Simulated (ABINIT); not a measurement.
# SnS2 (Berndtite-2T): a self-consistent loop beyond G0W0, cycle by cycle, part 2 of 3

How far does self-consistency move the gap of SnS2 (Berndtite-2T)?

ABINIT 10.8.3; PBEsol and many-body steps on it, plane waves. Known limits of the many-body steps: not at the basis limit; no spin-orbit coupling; coarse k mesh.

So far. Step 4 (G0W0): The gap on the mesh goes from 1.82 eV to 2.81 eV, a correction of +0.99 eV. Step 5 (QSGW, cycle 1): Against G0W0 in ABINIT (3×3×2 mesh, 143 bands, screening to 166 eV, Godby-Needs plasmon pole), the gap moves by +0.290 eV.

The database entry behind the starting cell differs from later determinations by our own check (c about 0.5 % short), so it need not match the best structure at ambient conditions.

### 6. Screening, 3×3×2 mesh, 143 bands, screening to 166 eV

This step: RPA screening on PBEsol, plane waves, norm-conserving pseudopotentials.

Contents of run.abi:

```
acell 3*1.0 Angstrom
rprim 
  3.639000000016 -0.000000000004 0.000000000000
  -1.819500000005 3.151466444388 0.000000000000
  0.000000000000 0.000000000000 5.868000000000
ntypat 2
znucl 50 16
natom 3
typat 1 2 2
xred 
  0.000000000000 0.000000000000 0.000000000000
  0.333333333333 0.666666666667 0.250000000000
  0.666666666667 0.333333333333 0.750000000000
pp_dirpath "pseudos"
pseudos "Sn.upf, S.upf"
ecut 38
ngkpt 3 3 2
nshiftk 1
shiftk 0 0 0
kptopt 1
chksymbreak 0
istwfk *1
occopt 1
irdwfk 1
optdriver 3
nband 143
ecuteps 6.1
inclvkb 2
awtr 1
symchi 1
gwcalctyp 28
mbpt_sciss 1.307 eV
nqptdm 1
qptdm 
  0 0 0
indata_prefix "in"
outdata_prefix "out"
tmpdata_prefix "tmp"
```

Command:

```sh
$ OMP_NUM_THREADS=1 mpirun -n 4 abinit run.abi > log
```

Output:

```text
.Version 10.8.3 of ABINIT. v10.8.2 released Aug 2026.

 Symmetries : space group P-3 m 1 (#164); Bravais hP (primitive hexag.)
[... echo of the input left out ...]
== DATASET  1 ==================================================================
-   mpi_nproc: 4, omp_nthreads: 1 (-1 if OMP is not activated)

--- !DatasetInfo
iteration_state: {dtset: 1, }
dimensions: {natom: 3, nkpt: 6, mband: 143, nsppol: 1, nspinor: 1, nspden: 1, mpw: 5155, }
cutoff_energies: {ecut:  38.0, pawecutdg:  -1.0, }
electrons: {nelect:   3.40000000E+01, charge:   0.00000000E+00, occopt:   1.00000000E+00, tsmear:   1.00000000E-02, }

 SCREENING: Calculation of the susceptibility and dielectric matrices

 Based on a program developped by R.W. Godby, V. Olevano, G. Onida, and L. Reining.
 Incorporated in ABINIT by V. Olevano, G.-M. Rignanese, and M. Torrent.
.Using double precision arithmetic ; gwpc =  8

[... cell and pseudopotentials left out ...]
--------------------------------------------------------------------------------

 ==== K-mesh for the wavefunctions ====
 Number of points in the irreducible wedge :     6
[... list of points left out ...]
 Together with 12 symmetry operations and time-reversal symmetry
 yields    18 points in the full Brillouin Zone.

 ==== Q-mesh for the screening function ====
 Number of points in the irreducible wedge :     6
[... list of points left out ...]
 Together with 12 symmetry operations and time-reversal symmetry
 yields    18 points in the full Brillouin Zone.

 setmesh: FFT mesh size selected  =    24x   24x   45
          total number of points  =        25920

 vcoul_init : cutoff-mode = AUXILIARY_FUNCTION
 q-points for optical limit:   1
     1)      0.000010    0.000020    0.000030

 Dielectric matrix will be calculated only for some
 selected q points provided by the user through the input variables
 nqptdm and qptdm

- screening: taking advantage of time-reversal symmetry
- Maximum band index for partially occupied states nbvw = 17
- Remaining bands to be divided among processors   nbcw = 126
- Number of bands treated by each node ~31

 rdqps: reading QP wavefunctions of the previous step
        looking for file in_QPS
 file not found, 1st iteration initialized with KS eigenelements

 screening : performing a first self-consistency
 update of the energies in W by a scissor operator
 applying a scissor operator of [eV] :   1.307

 Number of electrons calculated from density =   34.0000; Expected =   34.0000
 average of density, n =  0.074868
 r_s =    1.4719
 omega_plasma =   26.3939 [eV]

 calculating chi0 at frequencies [eV] :
  1    0.000000E+00    0.000000E+00
  2    0.000000E+00    2.639395E+01

--------------------------------------------------------------------------------
  q-point number  1        q = ( 0.000000, 0.000000, 0.000000) [r.l.u.]
--------------------------------------------------------------------------------
[... chi0 elements left out ...]
 For q-point:  0.000010 0.000020 0.000030
  dielectric constant =   9.2833
  dielectric constant without local fields =  10.5880

  Average fulfillment of the sum rule on Im[epsilon] for q-point    1 :     70.83  [%]
[... wings left out ...]
== END DATASET(S) ==============================================================
================================================================================

 -outvars: echo values of variables after computation  --------
           etotal      0.0000000000E+00
            nband         143
             nkpt           6
          spgroup         164
 [... the other variables as echoed above ...]

 Calculation completed.
```

It took 12 s on 4 MPI ranks of Arm Neoverse V1, shared host; peak memory 0.88 GiB; 49 s of CPU time.

Numbers from this step:

```
ε∞ with local fields, on this mesh, along the program's q direction : 9.283
the same without local fields                                       : 10.59
plasma frequency                                                    : 26.39 eV
plane waves in the screening matrix                                 : 313
```

This screening uses the functional's bands under a rigid shift, the mean opening of the cycle before.

### 7. Screening, 3×3×2 mesh, 143 bands, screening to 166 eV

This step: RPA screening on PBEsol from quasiparticle energies and orbitals, plane waves, norm-conserving pseudopotentials.

run.abi, as its differences from that of step 6:

```diff
@@ -30,7 +30,11 @@
 symchi 1
+irdqps 1
 gwcalctyp 28
-mbpt_sciss 1.307 eV
-nqptdm 1
+nqptdm 5
 qptdm 
-  0 0 0
+  0.3333333333 0.0000000000 0.0000000000
+  0.3333333333 0.3333333333 0.0000000000
+  0.0000000000 0.0000000000 0.5000000000
+  0.3333333333 0.0000000000 0.5000000000
+  0.3333333333 0.3333333333 0.5000000000
 indata_prefix "in"
```

Contents of mrgscr.stdin:

```
2
merged
q0_SCR
out_SCR
1
```

Command:

```sh
$ OMP_NUM_THREADS=1 mpirun -n 4 abinit run.abi > log; mrgscr < mrgscr.stdin
```

Output:

```text
.Version 10.8.3 of ABINIT. v10.8.2 released Aug 2026.

 Symmetries : space group P-3 m 1 (#164); Bravais hP (primitive hexag.)
[... echo of the input left out ...]
== DATASET  1 ==================================================================
-   mpi_nproc: 4, omp_nthreads: 1 (-1 if OMP is not activated)

--- !DatasetInfo
iteration_state: {dtset: 1, }
dimensions: {natom: 3, nkpt: 6, mband: 143, nsppol: 1, nspinor: 1, nspden: 1, mpw: 5155, }
cutoff_energies: {ecut:  38.0, pawecutdg:  -1.0, }
[...]
q-point number  1        q = ( 0.333333, 0.000000, 0.000000) [r.l.u.]
--------------------------------------------------------------------------------
[... chi0 elements left out ...]
  Average fulfillment of the sum rule on Im[epsilon] for q-point    2 :     74.77  [%]

--------------------------------------------------------------------------------
  q-point number  2        q = ( 0.333333, 0.333333, 0.000000) [r.l.u.]
--------------------------------------------------------------------------------
[... chi0 elements left out ...]
  Average fulfillment of the sum rule on Im[epsilon] for q-point    3 :     71.95  [%]

 [... 3 further q-points ...]
```

Run time: 22 s. Hardware: 4 MPI ranks; peak memory 0.82 GiB; 86 s of CPU time.

This step gave:

```
plasma frequency                    : 26.39 eV
plane waves in the screening matrix : 313
```

This screening reads the quasiparticle levels of the cycle before.

### 8. QSGW, cycle 2

The corrected levels of the last cycle go back in.

This step: QSGW on PBEsol, plane waves, norm-conserving pseudopotentials.

run.abi, as its differences from that of step 7:

```diff
@@ -24,12 +24,10 @@
 irdwfk 1
-optdriver 3
+optdriver 4
 nband 143
-ecuteps 6.1
-inclvkb 2
-awtr 1
-symchi 1
-irdqps 1
 gwcalctyp 28
-nqptdm 5
-qptdm 
+ecutsigx 38
+symsigma 0
+nkptgw 6
+kptgw 
+  0.0000000000 0.0000000000 0.0000000000
   0.3333333333 0.0000000000 0.0000000000
@@ -39,2 +37,14 @@
   0.3333333333 0.3333333333 0.5000000000
+bdgw 
+  12 27
+  12 27
+  12 27
+  12 27
+  12 27
+  12 27
+ecuteps 6.1
+irdscr 1
+ppmodel 1
+irdqps 1
+rhoqpmix 0.3
 indata_prefix "in"
```

Command:

```sh
$ OMP_NUM_THREADS=1 mpirun -n 4 abinit run.abi > log
```

Output:

```text
.Version 10.8.3 of ABINIT. v10.8.2 released Aug 2026.

 Symmetries : space group P-3 m 1 (#164); Bravais hP (primitive hexag.)
[... echo of the input left out ...]
== DATASET  1 ==================================================================
-   mpi_nproc: 4, omp_nthreads: 1 (-1 if OMP is not activated)

--- !DatasetInfo
iteration_state: {dtset: 1, }
dimensions: {natom: 3, nkpt: 6, mband: 143, nsppol: 1, nspinor: 1, nspden: 1, mpw: 5155, }
cutoff_energies: {ecut:  38.0, pawecutdg:  -1.0, }
[...]
.  kptgw no:  4; Maximum DeltaE = (   0.099  -0.002) for band index: 11
.  kptgw no:  5; Maximum DeltaE = (  -0.089  -0.000) for band index:  1
.  kptgw no:  6; Maximum DeltaE = (  -0.073  -0.000) for band index:  1

== END DATASET(S) ==============================================================
================================================================================

 -outvars: echo values of variables after computation  --------
           etotal      0.0000000000E+00
            nband         143
             nkpt           6
          spgroup         164
 [... the other variables as echoed above ...]

 Calculation completed.
```

Wall time 1.9 min (4 MPI ranks); peak memory 1.2 GiB.

Numbers from this step:

```yaml
quasiparticle_gap_on_the_mesh: 3.177 eV
gap_of_the_density_functional_on_the_mesh: 1.819 eV
k_of_the_valence_top: 0, 0, 0
k_of_the_conduction_bottom: 0.3333, 0, 0.5
least_direct_quasiparticle_gap_on_the_computed_points: 3.227 eV
```

Against the cycle before, the gap moves by +0.076 eV.

### 9. Screening, 3×3×2 mesh, 143 bands, screening to 166 eV

This step: RPA screening on PBEsol, plane waves, norm-conserving pseudopotentials.

Contents of run.abi:

```
acell 3*1.0 Angstrom
rprim 
  3.639000000016 -0.000000000004 0.000000000000
  -1.819500000005 3.151466444388 0.000000000000
  0.000000000000 0.000000000000 5.868000000000
ntypat 2
znucl 50 16
natom 3
typat 1 2 2
xred 
  0.000000000000 0.000000000000 0.000000000000
  0.333333333333 0.666666666667 0.250000000000
  0.666666666667 0.333333333333 0.750000000000
pp_dirpath "pseudos"
pseudos "Sn.upf, S.upf"
ecut 38
ngkpt 3 3 2
nshiftk 1
shiftk 0 0 0
kptopt 1
chksymbreak 0
istwfk *1
occopt 1
irdwfk 1
optdriver 3
nband 143
ecuteps 6.1
inclvkb 2
awtr 1
symchi 1
gwcalctyp 28
mbpt_sciss 1.389 eV
nqptdm 1
qptdm 
  0 0 0
indata_prefix "in"
outdata_prefix "out"
tmpdata_prefix "tmp"
```

Output:

```text
.Version 10.8.3 of ABINIT. v10.8.2 released Aug 2026.

 Symmetries : space group P-3 m 1 (#164); Bravais hP (primitive hexag.)
[... echo of the input left out ...]
== DATASET  1 ==================================================================
-   mpi_nproc: 4, omp_nthreads: 1 (-1 if OMP is not activated)

--- !DatasetInfo
iteration_state: {dtset: 1, }
dimensions: {natom: 3, nkpt: 6, mband: 143, nsppol: 1, nspinor: 1, nspden: 1, mpw: 5155, }
cutoff_energies: {ecut:  38.0, pawecutdg:  -1.0, }
[...]
[... chi0 elements left out ...]
 For q-point:  0.000010 0.000020 0.000030
  dielectric constant =   9.1665
  dielectric constant without local fields =  10.4458

  Average fulfillment of the sum rule on Im[epsilon] for q-point    1 :     71.02  [%]
[... wings left out ...]
== END DATASET(S) ==============================================================
================================================================================

 -outvars: echo values of variables after computation  --------
           etotal      0.0000000000E+00
            nband         143
             nkpt           6
          spgroup         164
 [... the other variables as echoed above ...]

 Calculation completed.
```

Run time: 12 s. Hardware: 4 MPI ranks; peak memory 0.88 GiB.

Numbers from this step:

* ε∞ with local fields, on this mesh, along the program's q direction: 9.166
* the same without local fields: 10.45
* plasma frequency: 26.39 eV
* plane waves in the screening matrix: 313

This screening uses the functional's bands under a rigid shift, the mean opening of the cycle before.

### 10. Screening, 3×3×2 mesh, 143 bands, screening to 166 eV

This step: RPA screening on PBEsol from quasiparticle energies and orbitals, plane waves, norm-conserving pseudopotentials.

run.abi, as its differences from that of step 9:

```diff
@@ -30,7 +30,11 @@
 symchi 1
+irdqps 1
 gwcalctyp 28
-mbpt_sciss 1.389 eV
-nqptdm 1
+nqptdm 5
 qptdm 
-  0 0 0
+  0.3333333333 0.0000000000 0.0000000000
+  0.3333333333 0.3333333333 0.0000000000
+  0.0000000000 0.0000000000 0.5000000000
+  0.3333333333 0.0000000000 0.5000000000
+  0.3333333333 0.3333333333 0.5000000000
 indata_prefix "in"
```

mrgscr.stdin is that of step 7.

Command:

```sh
$ OMP_NUM_THREADS=1 mpirun -n 4 abinit run.abi > log; mrgscr < mrgscr.stdin
```

Output:

```text
.Version 10.8.3 of ABINIT. v10.8.2 released Aug 2026.

 Symmetries : space group P-3 m 1 (#164); Bravais hP (primitive hexag.)
[... echo of the input left out ...]
== DATASET  1 ==================================================================
-   mpi_nproc: 4, omp_nthreads: 1 (-1 if OMP is not activated)

--- !DatasetInfo
iteration_state: {dtset: 1, }
dimensions: {natom: 3, nkpt: 6, mband: 143, nsppol: 1, nspinor: 1, nspden: 1, mpw: 5155, }
cutoff_energies: {ecut:  38.0, pawecutdg:  -1.0, }
[...]
q-point number  1        q = ( 0.333333, 0.000000, 0.000000) [r.l.u.]
--------------------------------------------------------------------------------
[... chi0 elements left out ...]
  Average fulfillment of the sum rule on Im[epsilon] for q-point    2 :     75.15  [%]

--------------------------------------------------------------------------------
  q-point number  2        q = ( 0.333333, 0.333333, 0.000000) [r.l.u.]
--------------------------------------------------------------------------------
[... chi0 elements left out ...]
  Average fulfillment of the sum rule on Im[epsilon] for q-point    3 :     72.26  [%]

 [... 3 further q-points ...]
```

Run time: 22 s. Hardware: 4 MPI ranks; peak memory 0.82 GiB; 86 s of CPU time.

This step gave:

```yaml
plasma_frequency: 26.39 eV
plane_waves_in_the_screening_matrix: 313
```

This screening reads the quasiparticle levels of the cycle before.

### 11. QSGW, cycle 3

This step: QSGW on PBEsol, plane waves, norm-conserving pseudopotentials.

run.abi, as its differences from that of step 10:

```diff
@@ -24,12 +24,10 @@
 irdwfk 1
-optdriver 3
+optdriver 4
 nband 143
-ecuteps 6.1
-inclvkb 2
-awtr 1
-symchi 1
-irdqps 1
 gwcalctyp 28
-nqptdm 5
-qptdm 
+ecutsigx 38
+symsigma 0
+nkptgw 6
+kptgw 
+  0.0000000000 0.0000000000 0.0000000000
   0.3333333333 0.0000000000 0.0000000000
@@ -39,2 +37,14 @@
   0.3333333333 0.3333333333 0.5000000000
+bdgw 
+  12 27
+  12 27
+  12 27
+  12 27
+  12 27
+  12 27
+ecuteps 6.1
+irdscr 1
+ppmodel 1
+irdqps 1
+rhoqpmix 0.3
 indata_prefix "in"
```

Command:

```sh
$ OMP_NUM_THREADS=1 mpirun -n 4 abinit run.abi > log
```

Output:

```text
.Version 10.8.3 of ABINIT. v10.8.2 released Aug 2026.

 Symmetries : space group P-3 m 1 (#164); Bravais hP (primitive hexag.)
[... echo of the input left out ...]
== DATASET  1 ==================================================================
-   mpi_nproc: 4, omp_nthreads: 1 (-1 if OMP is not activated)

--- !DatasetInfo
iteration_state: {dtset: 1, }
dimensions: {natom: 3, nkpt: 6, mband: 143, nsppol: 1, nspinor: 1, nspden: 1, mpw: 5155, }
cutoff_energies: {ecut:  38.0, pawecutdg:  -1.0, }
[...]
.  kptgw no:  4; Maximum DeltaE = (   0.006   0.000) for band index: 15
.  kptgw no:  5; Maximum DeltaE = (   0.014   0.007) for band index: 12
.  kptgw no:  6; Maximum DeltaE = (   0.027  -0.000) for band index: 16

== END DATASET(S) ==============================================================
================================================================================

 -outvars: echo values of variables after computation  --------
           etotal      0.0000000000E+00
            nband         143
             nkpt           6
          spgroup         164
 [... the other variables as echoed above ...]

 Calculation completed.
```

Elapsed: 1.9 min, on 4 MPI ranks; peak memory 1.2 GiB; 7.7 min of CPU time.

This step gave:

| Item | Value |
| --- | --- |
| quasiparticle gap on the mesh | 3.155 eV |
| gap of the density functional on the mesh | 1.819 eV |
| k of the valence top | 0, 0, 0 |
| k of the conduction bottom | 0.3333, 0, 0.5 |
| least direct quasiparticle gap on the computed points | 3.202 eV |

Against the cycle before, the gap moves by −0.022 eV.

### 12. Screening, 3×3×2 mesh, 143 bands, screening to 166 eV

This step: RPA screening on PBEsol, plane waves, norm-conserving pseudopotentials.

Contents of run.abi:

```
acell 3*1.0 Angstrom
rprim 
  3.639000000016 -0.000000000004 0.000000000000
  -1.819500000005 3.151466444388 0.000000000000
  0.000000000000 0.000000000000 5.868000000000
ntypat 2
znucl 50 16
natom 3
typat 1 2 2
xred 
  0.000000000000 0.000000000000 0.000000000000
  0.333333333333 0.666666666667 0.250000000000
  0.666666666667 0.333333333333 0.750000000000
pp_dirpath "pseudos"
pseudos "Sn.upf, S.upf"
ecut 38
ngkpt 3 3 2
nshiftk 1
shiftk 0 0 0
kptopt 1
chksymbreak 0
istwfk *1
occopt 1
irdwfk 1
optdriver 3
nband 143
ecuteps 6.1
inclvkb 2
awtr 1
symchi 1
gwcalctyp 28
mbpt_sciss 1.368 eV
nqptdm 1
qptdm 
  0 0 0
indata_prefix "in"
outdata_prefix "out"
tmpdata_prefix "tmp"
```

Output:

```text
.Version 10.8.3 of ABINIT. v10.8.2 released Aug 2026.

 Symmetries : space group P-3 m 1 (#164); Bravais hP (primitive hexag.)
[... echo of the input left out ...]
== DATASET  1 ==================================================================
-   mpi_nproc: 4, omp_nthreads: 1 (-1 if OMP is not activated)

--- !DatasetInfo
iteration_state: {dtset: 1, }
dimensions: {natom: 3, nkpt: 6, mband: 143, nsppol: 1, nspinor: 1, nspden: 1, mpw: 5155, }
cutoff_energies: {ecut:  38.0, pawecutdg:  -1.0, }
[...]
[... chi0 elements left out ...]
 For q-point:  0.000010 0.000020 0.000030
  dielectric constant =   9.1961
  dielectric constant without local fields =  10.4818

  Average fulfillment of the sum rule on Im[epsilon] for q-point    1 :     70.97  [%]
[... wings left out ...]
== END DATASET(S) ==============================================================
================================================================================

 -outvars: echo values of variables after computation  --------
           etotal      0.0000000000E+00
            nband         143
             nkpt           6
          spgroup         164
 [... the other variables as echoed above ...]

 Calculation completed.
```

The job ended after 12 s (4 MPI ranks; peak memory 0.89 GiB).

This step gave:

| Item | Value |
| --- | --- |
| ε∞ with local fields, on this mesh, along the program's q direction | 9.196 |
| the same without local fields | 10.48 |
| plasma frequency | 26.39 eV |
| plane waves in the screening matrix | 313 |

This screening uses the functional's bands under a rigid shift, the mean opening of the cycle before.

### 13. Screening, 3×3×2 mesh, 143 bands, screening to 166 eV

This step: RPA screening on PBEsol from quasiparticle energies and orbitals, plane waves, norm-conserving pseudopotentials.

run.abi, as its differences from that of step 12:

```diff
@@ -30,7 +30,11 @@
 symchi 1
+irdqps 1
 gwcalctyp 28
-mbpt_sciss 1.368 eV
-nqptdm 1
+nqptdm 5
 qptdm 
-  0 0 0
+  0.3333333333 0.0000000000 0.0000000000
+  0.3333333333 0.3333333333 0.0000000000
+  0.0000000000 0.0000000000 0.5000000000
+  0.3333333333 0.0000000000 0.5000000000
+  0.3333333333 0.3333333333 0.5000000000
 indata_prefix "in"
```

mrgscr.stdin is that of step 10.

Command:

```sh
$ OMP_NUM_THREADS=1 mpirun -n 4 abinit run.abi > log; mrgscr < mrgscr.stdin
```

Output:

```text
.Version 10.8.3 of ABINIT. v10.8.2 released Aug 2026.

 Symmetries : space group P-3 m 1 (#164); Bravais hP (primitive hexag.)
[... echo of the input left out ...]
== DATASET  1 ==================================================================
-   mpi_nproc: 4, omp_nthreads: 1 (-1 if OMP is not activated)

--- !DatasetInfo
iteration_state: {dtset: 1, }
dimensions: {natom: 3, nkpt: 6, mband: 143, nsppol: 1, nspinor: 1, nspden: 1, mpw: 5155, }
cutoff_energies: {ecut:  38.0, pawecutdg:  -1.0, }
[...]
q-point number  1        q = ( 0.333333, 0.000000, 0.000000) [r.l.u.]
--------------------------------------------------------------------------------
[... chi0 elements left out ...]
  Average fulfillment of the sum rule on Im[epsilon] for q-point    2 :     75.17  [%]

--------------------------------------------------------------------------------
  q-point number  2        q = ( 0.333333, 0.333333, 0.000000) [r.l.u.]
--------------------------------------------------------------------------------
[... chi0 elements left out ...]
  Average fulfillment of the sum rule on Im[epsilon] for q-point    3 :     72.27  [%]

 [... 3 further q-points ...]
```

Wall time 22 s (4 MPI ranks); peak memory 0.82 GiB; 87 s of CPU time.

Numbers from this step:

```
plasma frequency                    : 26.39 eV
plane waves in the screening matrix : 313
```

This screening reads the quasiparticle levels of the cycle before.

(Part 2 of 3 ends here.)

[Paths, hosts, dates, memory and timing lines, banners, echoed tables and standing remarks are left out of the program output.]

[Logs are printed without paths, hosts, clocks, repeated set-up lines and the standing remarks that a program may print on its own settings, such as how far it seeks lower states.]

[Runs of the session that timed out or met a known fault of the program may be left out.]

[Hosts, paths, dates, database ids (printed as entryN), source tags and the programs' standing remarks are cut or masked in the printed files.]

[G0W0 gaps are taken among the corrected bands and points alone; a level outside them can change the order at an edge.]

[Where the unnamed code stands beside ABINIT at settings called matched, ABINIT's density can come from a denser mesh and the files from another edition; pairs whose starting gaps differed by over 0.03 eV were left out, so agreement reads better than it is.]
